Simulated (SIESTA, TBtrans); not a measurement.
# Green-function transport: point contact of two Al(111) tips, apexes (Al and Al) 2.71 Å apart as built, 3 x 3 cell, first of a series, part 4 of 4

The experiment to be met: the first peak of the conductance histogram of aluminium at 4.2 K lies at about 0.8 G0 and is taken as a one-atom contact (Quantum properties of atomic-sized conductors (review, 2002), arXiv cond-mat/0208239). How does the conductance change along a series of junctions, the first being point contact of two Al(111) tips, apexes (Al and Al) 2.71 Å apart as built, 3 x 3 cell? The current runs along the third cell vector; the first and last atoms are layers of the leads.

SIESTA 5.4.2 and TBtrans 5.4.2; PBE, numerical atomic orbitals (DZP), PseudoDojo norm-conserving files converted to PSML; Green functions with half-infinite leads (the session's first sound run).

So far, conductance (G₀): step 4 (T(E) at 0 V, case apex distance 2.71 Å) 1.09; step 6 (another cell, case apex distance 2.86 Å) 1.07; step 8 (another cell, case apex distance 3.26 Å) 1.05; step 10 (another cell, case apex distance 3.76 Å) 0.847; step 12 (another cell, case apex distance 4.36 Å) 0.429.

## Step 13: The junction at zero bias, case apex distance 5.06 Å

This step: PBE, numerical atomic orbitals (DZP), PseudoDojo norm-conserving files converted to PSML; periodic run of the junction (SIESTA 5.4.2).

Changed here: apex distance 5.06 Å.

The input, DEV.fdf:

```
SystemLabel DEV
NumberOfAtoms 71
NumberOfSpecies 1
%block ChemicalSpeciesLabel
  1 13 Al
%endblock ChemicalSpeciesLabel
LatticeConstant 1.0 Ang
%block LatticeVectors
  8.570134 0.000000 0.000000
  4.285067 7.421954 0.000000
  0.000000 0.000000 28.151701
%endblock LatticeVectors
AtomicCoordinatesFormat Ang
%block AtomicCoordinatesAndAtomicSpecies
  0.000000 0.000000 1.166248 1
  1.428356 2.473985 1.166248 1
  2.856711 4.947969 1.166248 1
  2.856711 0.000000 1.166248 1
  4.285067 2.473985 1.166248 1
  5.713423 4.947969 1.166248 1
  5.713423 0.000000 1.166248 1
  7.141778 2.473985 1.166248 1
  8.570134 4.947969 1.166248 1
  1.428356 0.824662 3.498743 1
  2.856711 3.298646 3.498743 1
  4.285067 5.772631 3.498743 1
  4.285067 0.824662 3.498743 1
  5.713423 3.298646 3.498743 1
  7.141778 5.772631 3.498743 1
  7.141778 0.824662 3.498743 1
  8.570134 3.298646 3.498743 1
  9.998490 5.772631 3.498743 1
  2.856711 1.649323 5.831238 1
  4.285067 4.123308 5.831238 1
  5.713423 6.597292 5.831238 1
  5.713423 1.649323 5.831238 1
  7.141778 4.123308 5.831238 1
  8.570134 6.597292 5.831238 1
  8.570134 1.649323 5.831238 1
  9.998490 4.123308 5.831238 1
  11.426846 6.597292 5.831238 1
  5.713423 4.947969 8.163733 1
  4.285067 2.473985 8.163733 1
  7.141778 2.473985 8.163733 1
  5.713423 3.298646 10.379603 1
  5.713423 3.298646 15.439603 1
  5.713423 4.947969 17.655473 1
  4.285067 2.473985 17.655473 1
  7.141778 2.473985 17.655473 1
  2.856711 1.649323 19.987969 1
  4.285067 4.123308 19.987969 1
  5.713423 6.597292 19.987969 1
  5.713423 1.649323 19.987969 1
  7.141778 4.123308 19.987969 1
  8.570134 6.597292 19.987969 1
  8.570134 1.649323 19.987969 1
  9.998490 4.123308 19.987969 1
  11.426846 6.597292 19.987969 1
  0.000000 0.000000 22.320464 1
  1.428356 2.473985 22.320464 1
  2.856711 4.947969 22.320464 1
  2.856711 0.000000 22.320464 1
  4.285067 2.473985 22.320464 1
  5.713423 4.947969 22.320464 1
  5.713423 0.000000 22.320464 1
  7.141778 2.473985 22.320464 1
  8.570134 4.947969 22.320464 1
  1.428356 0.824662 24.652959 1
  2.856711 3.298646 24.652959 1
  4.285067 5.772631 24.652959 1
  4.285067 0.824662 24.652959 1
  5.713423 3.298646 24.652959 1
  7.141778 5.772631 24.652959 1
  7.141778 0.824662 24.652959 1
  8.570134 3.298646 24.652959 1
  9.998490 5.772631 24.652959 1
  2.856711 1.649323 26.985454 1
  4.285067 4.123308 26.985454 1
  5.713423 6.597292 26.985454 1
  5.713423 1.649323 26.985454 1
  7.141778 4.123308 26.985454 1
  8.570134 6.597292 26.985454 1
  8.570134 1.649323 26.985454 1
  9.998490 4.123308 26.985454 1
  11.426846 6.597292 26.985454 1
%endblock AtomicCoordinatesAndAtomicSpecies
XC.Functional GGA
XC.Authors PBE
PAO.BasisSize DZP
PAO.EnergyShift 0.01 Ry
PAO.SplitNorm 0.15
Mesh.Cutoff 250 Ry
ElectronicTemperature 300 K
Spin non-polarized
MaxSCFIterations 200
SCF.MustConverge true
SCF.DM.Tolerance 0.0001
SCF.H.Tolerance 0.001 eV
SCF.Mixer.Method Pulay
SCF.Mixer.Weight 0.05
SCF.Mixer.History 10
WriteMullikenPop 1
%block kgrid.MonkhorstPack
  4 0 0 0.0
  0 4 0 0.0
  0 0 2 0.0
%endblock kgrid.MonkhorstPack
%block TS.Elecs
  Left
  Right
%endblock TS.Elecs
%block TS.Elec.Left
  HS ELEC.TSHS
  chemical-potential Left
  semi-inf-direction -A3
  electrode-position 1
  bulk false
  Eta 0.0001 eV
  Out-of-core true
  tbt.Out-of-core false
%endblock TS.Elec.Left
%block TS.Elec.Right
  HS ELEC.TSHS
  chemical-potential Right
  semi-inf-direction +A3
  electrode-position end -1
  bulk false
  Eta 0.0001 eV
  Out-of-core true
  tbt.Out-of-core false
%endblock TS.Elec.Right
%block TS.ChemPots
  Left
  Right
%endblock TS.ChemPots
%block TS.ChemPot.Left
  mu V/2
  contour.eq
    begin
      C-Left
      T-Left
    end
%endblock TS.ChemPot.Left
%block TS.Contour.C-Left
  part circle
  from -30.0 eV + V/2 to -10 kT + V/2
  points 25
  method g-legendre
%endblock TS.Contour.C-Left
%block TS.Contour.T-Left
  part tail
  from prev to inf
  points 10
  method g-fermi
%endblock TS.Contour.T-Left
%block TS.ChemPot.Right
  mu -V/2
  contour.eq
    begin
      C-Right
      T-Right
    end
%endblock TS.ChemPot.Right
%block TS.Contour.C-Right
  part circle
  from -30.0 eV - V/2 to -10 kT - V/2
  points 25
  method g-legendre
%endblock TS.Contour.C-Right
%block TS.Contour.T-Right
  part tail
  from prev to inf
  points 10
  method g-fermi
%endblock TS.Contour.T-Right
TS.Elecs.Neglect.Principal true
TS.Contours.Eq.Pole 2.5 eV
%block TS.Contours.nEq
  neq
%endblock TS.Contours.nEq
%block TS.Contour.nEq.neq
  part line
  from -|V|/2 - 5 kT to |V|/2 + 5 kT
  delta 0.02 eV
  method mid-rule
%endblock TS.Contour.nEq.neq
SaveElectrostaticPotential true
DM.UseSaveDM true
SolutionMethod diagon
TS.HS.Save true
```

Command:

```bash
OMP_NUM_THREADS=1 mpirun -n 4 siesta DEV.fdf > s5.scf0.out
```

What it wrote:

```text
[...]
initatomlists: Number of atoms, orbitals, and projectors:     71   923  1278
siesta: k-grid: Number of k-points = 23
Attempting to read DM from file... Failed...
InitMesh: MESH = 72 x 72 x 270 = 1399680
[...]
iscf     Eharris(eV)        E_KS(eV)     FreeEng(eV)     dDmax    Ef(eV) dHmax(eV)
[...]
scf:   15    -4459.879769    -4459.879746    -4459.955427  0.000175 -4.385506  0.001818
   scf:   16    -4459.879772    -4459.879759    -4459.955439  0.000233 -4.385649  0.001281
   scf:   17    -4459.879772    -4459.879766    -4459.955443  0.000102 -4.385569  0.000610
   scf:   18    -4459.879767    -4459.879767    -4459.955443  0.000030 -4.385528  0.000596
[...]
SCF Convergence by DM+H criterion
max |DM_out - DM_in|         :     0.0000298043
max |H_out - H_in|      (eV) :     0.0005963682
SCF cycle converged after 18 iterations
siesta:         Total =   -4459.879767
siesta:         Fermi =      -4.385528
dhscf: Vacuum level (max, mean) =   -0.375494   -0.413319 eV
Job completed
```

The job ended after 10 min (4 MPI ranks of Arm Neoverse V1, shared host; peak memory 2.1 GiB).

## Step 14: Transmission at zero bias, case apex distance 5.06 Å

This step: PBE, numerical atomic orbitals (DZP), PseudoDojo norm-conserving files converted to PSML; Hamiltonian of the periodic cell between leads' self-energies (TBtrans 5.4.2).

The input, TBT.fdf:

```
TS.Voltage 0 eV
TBT.HS DEV.TSHS
%block TBT.k
  4 0 0 0.0
  0 4 0 0.0
  0 0 1 0.0
%endblock TBT.k
%block TBT.Contour.line
  from -1.02 eV to 1.02 eV
  delta 0.04 eV
  method mid-rule
%endblock TBT.Contour.line
TBT.T.Bulk true
TBT.DOS.Gf true
TBT.T.Eig 3
TBT.Elecs.Eta 0.0001 eV
%include DEV.fdf
```

Command:

```bash
OMP_NUM_THREADS=1 mpirun -n 4 tbtrans TBT.fdf > s5.tbt0.out
```

What it wrote:

```text
[set-up: chosen lines alone; mixer, timer, moment and ruler lines and repeats of a warning are left out throughout]
                           *  WELCOME TO TBtrans  *
reinit: Reading from file TBT.fdf
reinit: System Label: DEV
tbt: Number of transport k-points = 10
tbt: Electronic temperature (reference)             =  300.0000 K
tbt: No applied bias
tbt:           >> Electrodes <<
tbt: >> Left
tbt:   Chemical shift                               =    0.000000 eV
tbt:   Electronic temperature                       =  300.000000 K
[...]
Overlap          :  S(245,17574)|@R=2 =   0.00
 Right principal cell is extending out with 3456 elements:
    Atom 2 connects with atom 19
    Orbital 24 connects with orbital 245
    Hamiltonian value: |H(24,26570)|@R=-2 =  0.108E-06 eV
    Overlap          :  S(24,26570)|@R=-2 =   0.00
Region (17): [A]-device
  [ 28 -- 44 ]
  [ 1 -- 27 ]
  [ 28 -- 32 ]
  [ 45 -- 71 ]
  [ 32 -- 44 ]
Region (3): [TRI] device region
tbt: [memory] sum of electrode and sparse: 68.220 MB
tbt: Estimated file size of DEV.TBT.nc: 1.818 MB
[...]
Currents (ensure entire Fermi function window):
Left -> Right, V [V] / I [A]:  0.00000     V /  0.00000     A
Left -> Right, V [V] / P [W]:  0.00000     V /  0.00000     W
```

Wall time 10 min (4 MPI ranks); peak memory 0.58 GiB.

One spin. Table of transmission by energy, zero at the Fermi level:

| energy (eV) | transmission |
| --- | --- |
| -1.000 | 0.0900 |
| -0.920 | 0.0949 |
| -0.800 | 0.106 |
| -0.720 | 0.113 |
| -0.600 | 0.120 |
| -0.560 | 0.128 |
| -0.520 | 0.128 |
| -0.440 | 0.119 |
| -0.320 | 0.113 |
| -0.240 | 0.111 |
| -0.160 | 0.114 |
| -0.080 | 0.135 |
| -0.040 | 0.131 |
| 0.000 | 0.120 |
| 0.040 | 0.115 |
| 0.160 | 0.111 |
| 0.240 | 0.113 |
| 0.320 | 0.118 |
| 0.440 | 0.108 |
| 0.520 | 0.108 |
| 0.600 | 0.107 |
| 0.720 | 0.102 |
| 0.800 | 0.104 |
| 0.920 | 0.106 |
| 1.000 | 0.107 |

The conductance is 0.121 G0, 0.11 times that of the case apex distance 2.71 Å. At the Fermi level one eigenchannel carries it, with T = 0.12 (means over the transverse mesh).

## Step 15: Comparing the runs

Results by setting:

| case | conductance (G₀) |
| --- | --- |
| apex distance 2.71 Å | 1.092 |
| apex distance 2.86 Å | 1.075 |
| apex distance 3.26 Å | 1.047 |
| apex distance 3.76 Å | 0.8471 |
| apex distance 4.36 Å | 0.4287 |
| apex distance 5.06 Å | 0.1215 |

The runs together. Table of transmission by energy, zero at the Fermi level:

| energy (eV) | apex distance 2.71 Å | apex distance 2.86 Å | apex distance 3.26 Å | apex distance 3.76 Å | apex distance 4.36 Å | apex distance 5.06 Å |
| --- | --- | --- | --- | --- | --- | --- |
| -1.000 | 0.919 | 0.947 | 1.02 | 0.853 | 0.387 | 0.0900 |
| -0.920 | 0.936 | 0.958 | 1.02 | 0.862 | 0.399 | 0.0949 |
| -0.840 | 0.948 | 0.964 | 1.02 | 0.876 | 0.417 | 0.102 |
| -0.760 | 0.939 | 0.956 | 1.02 | 0.889 | 0.438 | 0.110 |
| -0.680 | 0.945 | 0.959 | 1.02 | 0.893 | 0.449 | 0.116 |
| -0.600 | 0.960 | 0.969 | 1.02 | 0.894 | 0.457 | 0.120 |
| -0.520 | 0.986 | 0.985 | 1.02 | 0.902 | 0.475 | 0.128 |
| -0.440 | 0.985 | 0.992 | 1.03 | 0.884 | 0.447 | 0.119 |
| -0.360 | 1.01 | 1.01 | 1.04 | 0.867 | 0.428 | 0.114 |
| -0.280 | 1.04 | 1.04 | 1.05 | 0.851 | 0.416 | 0.112 |
| -0.200 | 1.09 | 1.08 | 1.06 | 0.845 | 0.414 | 0.112 |
| -0.120 | 1.22 | 1.17 | 1.09 | 0.862 | 0.434 | 0.122 |
| -0.040 | 1.06 | 1.04 | 1.03 | 0.857 | 0.452 | 0.131 |
| 0.000 | 1.07 | 1.06 | 1.04 | 0.849 | 0.427 | 0.120 |
| 0.040 | 1.10 | 1.09 | 1.06 | 0.838 | 0.411 | 0.115 |
| 0.120 | 1.17 | 1.14 | 1.07 | 0.815 | 0.393 | 0.111 |
| 0.200 | 1.22 | 1.18 | 1.07 | 0.796 | 0.385 | 0.110 |
| 0.280 | 1.28 | 1.22 | 1.09 | 0.811 | 0.395 | 0.114 |
| 0.360 | 1.22 | 1.18 | 1.07 | 0.804 | 0.389 | 0.113 |
| 0.440 | 1.24 | 1.19 | 1.07 | 0.781 | 0.372 | 0.108 |
| 0.520 | 1.28 | 1.22 | 1.08 | 0.774 | 0.368 | 0.108 |
| 0.600 | 1.33 | 1.26 | 1.09 | 0.765 | 0.361 | 0.107 |
| 0.680 | 1.40 | 1.31 | 1.09 | 0.750 | 0.350 | 0.104 |
| 0.760 | 1.50 | 1.38 | 1.11 | 0.738 | 0.343 | 0.103 |
| 0.840 | 1.57 | 1.43 | 1.12 | 0.739 | 0.344 | 0.105 |
| 0.920 | 1.64 | 1.49 | 1.14 | 0.738 | 0.344 | 0.106 |
| 1.000 | 1.71 | 1.54 | 1.16 | 0.738 | 0.344 | 0.107 |

## Step 16: Trend over the series

This step: conductance over a series of junctions (SIESTA post-processed).

The members are gathered to read the trend.

Table of conductance by apex distance:

| apex distance (Å) | conductance (G0 = 2e²/h, a cell) |
| --- | --- |
| 2.710 | 1.09 |
| 2.860 | 1.07 |
| 3.260 | 1.05 |
| 3.760 | 0.847 |
| 4.360 | 0.429 |
| 5.060 | 0.121 |

## Step 17: Outcome

| Item | Value |
| --- | --- |
| conductance, apex distance 2.71 Å | 1.09 G₀ |
| conductance, apex distance 5.06 Å | 0.121 G₀ |

In words: The conductance goes from 1.09 to 0.121 G0 as the apex distance goes from 2.71 to 5.06 Å; it stays within 3 % a step up to 3.26 and falls from there. Against the experiment, the case apex distance 2.86 Å gives 1.07 G0, which is higher. A histogram averages over many geometries, of which this is one. The geometry stands as built, unrelaxed; at zero bias the first case bears forces up to 0.57 eV/Å on atoms away from the electrode layers. The lower face lies in the electrode layer itself, so the junction's own Hamiltonian is kept there and the leads enter by their self-energies alone. The transverse mesh and the energy step were not refined, so the conductance is not shown to be converged. Of the session's 19 records, 5 are not shown: repeated electrode runs and relaxations, cycles of the same form as earlier ones, some side tests of settings, or summaries that rest on unsound runs.

[Logs are printed without paths, hosts, clocks, repeated set-up lines and the standing remarks that a program may print on its own settings, such as how far it seeks lower states.]

[Hosts, paths, dates, database ids (printed as entryN), source tags and the programs' standing remarks are cut or masked in the printed files.]

[The hand estimate by Mott's formula is printed only where it lies within 25 % of the full integral.]
